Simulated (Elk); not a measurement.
# Magnetic state of CrBr2 from several starts

A self-consistent run ends on one state, which hangs on the start. Several orders of CrBr2 are started in Elk and their energies compared.

Program: Elk 11.2.3 (patched build). Level of theory: PBE with U = 4.40 eV, J = 0.90 eV on Cr d; all-electron APW+lo, Dirac cores, scalar-relativistic bands. Results are calculated unless marked as measured.

### Step 1. Starting point

It takes space group C2/m (No. 12, monoclinic). Conventional cell: a = 7.489 Å, b = 3.662 Å, c = 6.507 Å, α = 90.00°, β = 96.41°, γ = 90.00°. Nearest to Cr lie 6 Br at 2.55 to 3.20 Å. Nearest to Br lie 3 Cr at 2.55 to 3.20 Å. Farther neighbours and most contacts between anions are not listed.

The cell comes from a database of computed structures and need not be the stable phase.

### Step 2. Start 1: ferro +

The parallel start comes first: it fits the smallest cell, keeps the most symmetry and shows whether parallel moments form. A Hubbard U of customary size acts on the open shell; it was not fitted to this crystal.

Moments are seeded by fields in the spheres (the last three columns under atoms), set against the wanted direction and reduced each loop.

The input, elk.in:

```
tasks
  0
  33
  73

xctype
  20

reducebf
  0.6

epsengy
  1e-05

maxscl
  100

rgkmax
  7.0

nempty
  12

swidth
  0.003

lmaxi
  3

spinpol
  .true.

sppath
  './'

avec
  7.07639883738 -3.46019246913 0.00000000000
  7.07639883738 3.46019246913 0.00000000000
  -1.37354176451 0.00000000000 12.21886707662

atoms
  2
  'Cr.in'
  1
  0.0000000000 0.0000000000 0.0000000000   0.000000 0.000000 -0.225000
  'Br.in'
  2
  0.6457740000 0.6457740000 0.2332280000   0.000000 0.000000 0.000000
  0.3542260000 0.3542260000 0.7667720000   0.000000 0.000000 0.000000

ngridk
  6 6 6

dft+u
  1 1
  1 2 0.161697 0.033074

plot3d
  0 0 0
  1 0 0
  0 1 0
  0 0 1
  21 21 33
```

Run with:

```console
> OMP_NUM_THREADS=8 elk
```

The runs that follow: run 2 (antiferro q=(0,1/2,0) +-); start 3: no spin polarisation; the states side by side; the lowest state with spin–orbit coupling. Settings of the main run: 6×3×6 k-mesh, tasks 0, collinear spin, reducebf 0.6, epsengy 1.00e-5 Ha, maxscl 100, RK_max 7, nempty 12, swidth 0.003 Ha, lmaxi 3, spinpol on, smearing width 0.0816342 eV, mesh matched on, starting moments 3 -3 0 0 0 0 μB.

**Question.** What will these runs give for the largest site moment and with spin–orbit coupling: largest spin moment and its orbital moment?

Opposed moments of equal size cancel, so the cell has no net moment. Symmetry leaves 2 kinds of site among the 6 atoms, and equivalent atoms carry values of equal size. The lowest state found is antiferromagnetic, reached from the start antiferro q=(0,1/2,0) +-, with moments up to 3.66 μB.

```
lowest state found                                                   : antiferromagnetic (started as antiferro q=(0,1/2,0) +-)
largest site moment                                                  : 3.66 μB
next state                                                           : ferromagnetic, 12.7 meV a seeded atom higher
run without spin seeds, over the lowest                              : 3324 meV a seeded atom
with spin–orbit coupling: largest spin moment and its orbital moment : 3.66 and -0.00627 μB
```

The next state costs 13 meV a seeded atom. The orbital moment is almost quenched. This is the lowest of 3 finished starts, no proof of the ground state. With a GGA and lmaxo under 10 this build's totals carry angular errors that reach some ten meV an atom in oxides, so smaller differences are in doubt.

Measured cost of this study's runs, whether or not they are used above (Elk, CrBr2), all on 8 threads of Arm Neoverse V2, shared host:

| level | atoms | k-mesh | runs | wall time |
| --- | --- | --- | --- | --- |
| PBE+U, LAPW, spin-polarised | 3 | 6×6×6 | 1 | 3 min |
| PBE+U, LAPW, spin-polarised | 6 | 6×3×6 | 2 | 68 s to 10 min each |
| PBE+U, LAPW | 3 | 6×6×6 | 1 | 100 s |
| PBE+U, LAPW, spin-orbit | 6 | 6×3×6 | 1 | 8.1 min |

[Logs and program files are shortened in this print: banners, set-up blocks, solver, clock and traceback lines can be left out without a mark of their own.]

[Logs are printed without paths, hosts, clocks, repeated set-up lines and the standing remarks that a program may print on its own settings, such as how far it seeks lower states.]

[Hosts, paths, dates, database ids (printed as entryN), source tags and the programs' standing remarks are cut or masked in the printed files.]

[Where a cell is said to come from a database of computed structures, the database is the Materials Project.]
